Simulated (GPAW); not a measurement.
**Fe3Ge: a list in the functional**

How far do the magnetic results of Fe3Ge hang on the functional?

Program: GPAW 26.7.0. Level of theory: several functionals; plane waves with GPAW's PAW setups, scalar-relativistic. Results are calculated unless marked as measured.

This is a report of a sequence of runs, with most program output left out.

### Step 1. The structure

The structure is cubic, space group Pm-3m (No. 221). The conventional cell has a = 3.661 Å, b = 3.661 Å, c = 3.661 Å, α = 90.00°, β = 90.00°, γ = 90.00°. Nearest to Fe lie 4 Ge at 2.59 Å and 8 Fe at 2.59 Å. Ge has 12 Fe at 2.59 Å nearest. Farther neighbours are not listed.

The cell comes from a database of computed structures and need not be the stable phase.

### Step 2. Set 1 (LDA), start ferro +++

Each set takes another functional on the same cell and mesh.

Contents of order1.py:

```python
import json
import numpy as np
from ase import Atoms
from ase.parallel import paropen, parprint
from gpaw import GPAW

atoms = Atoms(['Fe', 'Fe', 'Fe', 'Ge'],
    cell=[[3.66050052, 0.0, 0.0],
         [0.0, 3.66050052, 0.0],
         [0.0, 0.0, 3.66050052]],
    scaled_positions=[[0.0, 0.5, 0.5],
         [0.5, 0.5, 0.0],
         [0.5, 0.0, 0.5],
         [0.0, 0.0, 0.0]],
    pbc=True,
    magmoms=[2.8, 2.8, 2.8, 0.0])
atoms.calc = GPAW(mode={'name': 'pw', 'ecut': 550},
    xc='LDA',
    kpts={'size': (8, 8, 8), 'gamma': True},
    occupations={'name': 'fermi-dirac', 'width': 0.05},
    convergence={'density': 0.001, 'energy': 1e-05},
    maxiter=200,
    symmetry={'tolerance': 1e-4},
    txt='order1.txt')
e = atoms.get_potential_energy(force_consistent=True)
res = {'free_energy': e, 'energy_sigma0': atoms.get_potential_energy(), 'fermi_energy': atoms.calc.get_fermi_level()}
res['moments'] = atoms.get_magnetic_moments().tolist()
res['total'] = atoms.get_magnetic_moment()
parprint('site moments (muB):', np.round(res['moments'], 3))
parprint(f"total moment: {res['total']:.3f} muB")
parprint(f'free energy: {e:.6f} eV')
atoms.calc.write('order1.gpw')
with paropen('results.json', 'w') as f:
    json.dump(res, f)
```

Launch:

```bash
> OMP_NUM_THREADS=1 mpirun -n 2 gpaw python order1.py > order1.log
```

The job ended after 23 s (2 MPI ranks of Arm Neoverse V2, shared host; peak memory 0.39 GiB).

Spin moment in the augmentation sphere by atom:

| atom | spin moment in the augmentation sphere (μB) |
| --- | --- |
| Fe1 | 2.10 |
| Fe2 | 2.10 |
| Fe3 | 2.10 |
| Ge4 | -0.07 |

Numbers from this step:

- magnetization: 6.302 μB
- final state: ferromagnetic

After 15 cycles the largest moment stands at 2.10 μB.

### Step 3. Set 1 (LDA), start antiferro q=(0,1/2,1/2) +-+-+-

The second start gives the energy difference between the two end states, the quantity that is followed from set to set. Its q is in fractions of the reciprocal vectors of the first run's cell.

Contents of order2.py:

```python
import json
import numpy as np
from ase import Atoms
from ase.parallel import paropen, parprint
from gpaw import GPAW

atoms = Atoms(['Fe', 'Fe', 'Fe', 'Fe', 'Fe', 'Fe', 'Ge', 'Ge'],
    cell=[[3.66050052, 0.0, 0.0],
         [0.0, 7.32100104, 0.0],
         [0.0, 3.66050052, 3.66050052]],
    scaled_positions=[[0.0, 0.0, 0.5],
         [0.0, 0.5, 0.5],
         [0.5, 0.25, 0.0],
         [0.5, 0.75, 0.0],
         [0.5, 0.75, 0.5],
         [0.5, 0.25, 0.5],
         [0.0, 0.0, 0.0],
         [0.0, 0.5, 0.0]],
    pbc=True,
    magmoms=[2.8, -2.8, 2.8, -2.8, 2.8, -2.8, 0.0, 0.0])
atoms.calc = GPAW(mode={'name': 'pw', 'ecut': 550},
    xc='LDA',
    kpts={'size': (8, 4, 8), 'gamma': True},
    occupations={'name': 'fermi-dirac', 'width': 0.05},
    convergence={'density': 0.001, 'energy': 1e-05},
    maxiter=200,
    symmetry={'tolerance': 1e-4},
    txt='order2.txt')
e = atoms.get_potential_energy(force_consistent=True)
res = {'free_energy': e, 'energy_sigma0': atoms.get_potential_energy(), 'fermi_energy': atoms.calc.get_fermi_level()}
res['moments'] = atoms.get_magnetic_moments().tolist()
res['total'] = atoms.get_magnetic_moment()
parprint('site moments (muB):', np.round(res['moments'], 3))
parprint(f"total moment: {res['total']:.3f} muB")
parprint(f'free energy: {e:.6f} eV')
atoms.calc.write('order2.gpw')
with paropen('results.json', 'w') as f:
    json.dump(res, f)
```

Launch:

```bash
> OMP_NUM_THREADS=1 mpirun -n 2 gpaw python order2.py > order2.log
```

Elapsed: 6.5 min, on 2 MPI ranks; peak memory 0.82 GiB.

Spin moment in the augmentation sphere by atom:

| atom | spin moment in the augmentation sphere (μB) |
| --- | --- |
| Fe1 | 1.99 |
| Fe2 | -1.99 |
| Fe3 | 1.85 |
| Fe4 | -1.85 |
| Fe5 | 1.85 |
| Fe6 | -1.85 |
| Ge7 | 0.00 |
| Ge8 | 0.00 |

This step gave:

- magnetization: 0 μB
- final state: antiferromagnetic

This start lies +114.4 meV a seeded atom from the first; its largest moment is 1.99 μB.

### Step 4. Set 2 (revPBE), start ferro +++

order1.py is the script of step 2 with these lines changed:

```diff
@@ -17,3 +17,3 @@
 atoms.calc = GPAW(mode={'name': 'pw', 'ecut': 550},
-    xc='LDA',
+    xc='revPBE',
     kpts={'size': (8, 8, 8), 'gamma': True},
```

Launch:

```bash
> OMP_NUM_THREADS=1 mpirun -n 2 gpaw python order1.py > order1.log
```

Wall time 18 s (2 MPI ranks); peak memory 0.39 GiB; 37 s of CPU time.

Read from the output:

```yaml
magnetization: 6.554 μB
final_state: ferromagnetic
largest_moment: 2.227 μB
```

The largest moment moves by +0.13 μB from set 1, at 0.80 times its CPU time.

### Step 5. Set 2 (revPBE), start antiferro q=(0,1/2,1/2) +-+-+-

order2.py is the script of step 3 with these lines changed:

```diff
@@ -21,3 +21,3 @@
 atoms.calc = GPAW(mode={'name': 'pw', 'ecut': 550},
-    xc='LDA',
+    xc='revPBE',
     kpts={'size': (8, 4, 8), 'gamma': True},
```

Launch:

```bash
> OMP_NUM_THREADS=1 mpirun -n 2 gpaw python order2.py > order2.log
```

Elapsed: 5.4 min, on 2 MPI ranks; peak memory 0.83 GiB.

Numbers from this step:

```
magnetization  : 0 μB
final state    : antiferromagnetic
largest moment : 2.146 μB
```

This start lies +149.5 meV a seeded atom from the first, a change of +35.2 meV since set 1; its largest moment is 2.15 μB.

### Step 6. Set 3 (PBE), start ferro +++

order1.py is the script of step 4 with these lines changed:

```diff
@@ -17,3 +17,3 @@
 atoms.calc = GPAW(mode={'name': 'pw', 'ecut': 550},
-    xc='revPBE',
+    xc='PBE',
     kpts={'size': (8, 8, 8), 'gamma': True},
```

Launch:

```bash
> OMP_NUM_THREADS=1 mpirun -n 2 gpaw python order1.py > order1.log
```

Run time: 18 s. Hardware: 2 MPI ranks; peak memory 0.4 GiB.

Numbers from this step:

```yaml
magnetization: 6.500 μB
final_state: ferromagnetic
largest_moment: 2.203 μB
```

The largest moment moves by -0.02 μB from set 2, at 0.99 times its CPU time.

### Step 7. Set 3 (PBE), start antiferro q=(0,1/2,1/2) +-+-+-

order2.py is the script of step 5 with these lines changed:

```diff
@@ -21,3 +21,3 @@
 atoms.calc = GPAW(mode={'name': 'pw', 'ecut': 550},
-    xc='revPBE',
+    xc='PBE',
     kpts={'size': (8, 4, 8), 'gamma': True},
```

Launch:

```bash
> OMP_NUM_THREADS=1 mpirun -n 2 gpaw python order2.py > order2.log
```

Wall time 5.4 min (2 MPI ranks); peak memory 0.83 GiB.

Read from the output:

| Property | Result |
| --- | --- |
| magnetization | 0 μB |
| final state | antiferromagnetic |
| largest moment | 2.116 μB |

This start lies +144.0 meV a seeded atom from the first, a change of -5.6 meV since set 2; its largest moment is 2.12 μB.

### Step 8. Set 4 (RPBE), start ferro +++

order1.py is the script of step 6 with these lines changed:

```diff
@@ -17,3 +17,3 @@
 atoms.calc = GPAW(mode={'name': 'pw', 'ecut': 550},
-    xc='PBE',
+    xc='RPBE',
     kpts={'size': (8, 8, 8), 'gamma': True},
```

Launch:

```bash
> OMP_NUM_THREADS=1 mpirun -n 2 gpaw python order1.py > order1.log
```

Run time: 18 s. Hardware: 2 MPI ranks; peak memory 0.39 GiB; 37 s of CPU time.

Numbers from this step:

- magnetization: 6.573 μB
- final state: ferromagnetic
- largest moment: 2.236 μB

The largest moment moves by +0.03 μB from set 3, at 1.0 times its CPU time.

### Step 9. Set 4 (RPBE), start antiferro q=(0,1/2,1/2) +-+-+-

order2.py is the script of step 7 with these lines changed:

```diff
@@ -21,3 +21,3 @@
 atoms.calc = GPAW(mode={'name': 'pw', 'ecut': 550},
-    xc='PBE',
+    xc='RPBE',
     kpts={'size': (8, 4, 8), 'gamma': True},
```

Launch:

```bash
> OMP_NUM_THREADS=1 mpirun -n 2 gpaw python order2.py > order2.log
```

The job ended after 5.7 min (2 MPI ranks; peak memory 0.83 GiB; 11 min of CPU time).

Numbers from this step:

```yaml
magnetization: 0 μB
final_state: antiferromagnetic
largest_moment: 2.156 μB
```

This start lies +151.6 meV a seeded atom from the first, a change of +7.6 meV since set 3; its largest moment is 2.16 μB.

### Step 10. Set 5 (TPSS), start ferro +++

order1.py is the script of step 8 with these lines changed:

```diff
@@ -17,3 +17,3 @@
 atoms.calc = GPAW(mode={'name': 'pw', 'ecut': 550},
-    xc='RPBE',
+    xc='TPSS',
     kpts={'size': (8, 8, 8), 'gamma': True},
@@ -22,2 +22,3 @@
     maxiter=200,
+    eigensolver='davidson',
     symmetry={'tolerance': 1e-4},
```

Launch:

```bash
> OMP_NUM_THREADS=1 mpirun -n 2 gpaw python order1.py > order1.log
```

Run time: 43 s. Hardware: 2 MPI ranks; peak memory 0.58 GiB.

This step gave:

| Quantity | Value |
| --- | --- |
| magnetization | 6.589 μB |
| final state | ferromagnetic |
| largest moment | 2.233 μB |

The largest moment is that of set 4, at 2.3 times its CPU time.

### Step 11. Set 5 (TPSS), start antiferro q=(0,1/2,1/2) +-+-+-

order2.py is the script of step 9 with these lines changed:

```diff
@@ -21,3 +21,3 @@
 atoms.calc = GPAW(mode={'name': 'pw', 'ecut': 550},
-    xc='RPBE',
+    xc='TPSS',
     kpts={'size': (8, 4, 8), 'gamma': True},
@@ -26,2 +26,3 @@
     maxiter=200,
+    eigensolver='davidson',
     symmetry={'tolerance': 1e-4},
```

Launch:

```bash
> OMP_NUM_THREADS=1 mpirun -n 2 gpaw python order2.py > order2.log
```

Run time: 15 min. Hardware: 2 MPI ranks; peak memory 1.1 GiB; 29 min of CPU time.

This step gave:

```yaml
magnetization: 0 μB
final_state: antiferromagnetic
largest_moment: 2.148 μB
```

This start lies +166.9 meV a seeded atom from the first, a change of +15.4 meV since set 4; its largest moment is 2.15 μB.

### Step 12. Another try

An input with a fault is tried, to see how the program answers.

Contents of run.py:

```python
import json
import numpy as np
from ase import Atoms
from ase.parallel import paropen, parprint
from gpaw import GPAW

atoms = Atoms(['Fe', 'Fe', 'Fe', 'Ge'],
    cell=[[3.66050052, 0.0, 0.0],
         [0.0, 3.66050052, 0.0],
         [0.0, 0.0, 3.66050052]],
    scaled_positions=[[0.0, 0.5, 0.5],
         [0.5, 0.5, 0.0],
         [0.5, 0.0, 0.5],
         [0.0, 0.0, 0.0]],
    pbc=True,
    magmoms=[2.8, 2.8, 2.8, 0.0])
atoms.calc = GPAW(mode={'name': 'pw', 'ecut': 550},
    xc='PBE',
    kpts={'size': (8, 8, 8), 'gamma': True},
    occupation={'name': 'fermi-dirac', 'width': 0.05},
    convergence={'density': 0.001, 'energy': 1e-05},
    maxiter=75,
    symmetry={'tolerance': 1e-4},
    txt='run.txt')
e = atoms.get_potential_energy(force_consistent=True)
res = {'free_energy': e, 'energy_sigma0': atoms.get_potential_energy(), 'fermi_energy': atoms.calc.get_fermi_level()}
res['moments'] = atoms.get_magnetic_moments().tolist()
res['total'] = atoms.get_magnetic_moment()
parprint('site moments (muB):', np.round(res['moments'], 3))
parprint(f"total moment: {res['total']:.3f} muB")
parprint(f'free energy: {e:.6f} eV')
atoms.calc.write('run.gpw')
with paropen('results.json', 'w') as f:
    json.dump(res, f)
```

Launch:

```bash
> OMP_NUM_THREADS=1 mpirun -n 2 gpaw python run.py > run.log
```

Run time: 11 s. Hardware: 2 MPI ranks; peak memory 0.26 GiB.

The program refused the input before any cycle.

The program's message: “TypeError: GPAW() got an unexpected keyword argument 'occupation'”

A key was misspelt on purpose.

The name must match the manual letter for letter.

### Step 13. Side by side

List, by row:

| set | functional | state from the first start | state from the second start | second less first (meV a seeded atom) | moment, first (μB) | moment, second (μB) | CPU time (s) |
| --- | --- | --- | --- | --- | --- | --- | --- |
| 1 | LDA | ferromagnetic | antiferromagnetic | 114.4 | 2.1 | 1.991 | 828.3 |
| 2 | revPBE | ferromagnetic | antiferromagnetic | 149.5 | 2.227 | 2.146 | 686 |
| 3 | PBE | ferromagnetic | antiferromagnetic | 144 | 2.203 | 2.116 | 684.7 |
| 4 | RPBE | ferromagnetic | antiferromagnetic | 151.6 | 2.236 | 2.156 | 725 |
| 5 | TPSS | ferromagnetic | antiferromagnetic | 166.9 | 2.233 | 2.148 | 1839 |

### Step 14. Outcome

* range of the moment in the table, first start: 2.10 to 2.24 μB
* range of CPU time: 11 min to 31 min
* range of the energy difference: 114 to 167 meV a seeded atom

**Reading.** For the first start the functionals give moments from 2.10 to 2.24 μB and energy differences from 114 to 167 meV a seeded atom; all use the same cell, so differences in their own lattice constants don't enter. The first start ends lower on every set of the table. The other start's moment moves more, from 2.0 to 2.16 μB.

[Logs and program files are shortened in this print: banners, set-up blocks, solver, clock and traceback lines can be left out without a mark of their own.]

[Logs are printed without paths, hosts, clocks, repeated set-up lines and the standing remarks that a program may print on its own settings, such as how far it seeks lower states.]

[Hosts, paths, dates, database ids (printed as entryN), source tags and the programs' standing remarks are cut or masked in the printed files.]

[Where a cell is said to come from a database of computed structures, the database is the Materials Project.]
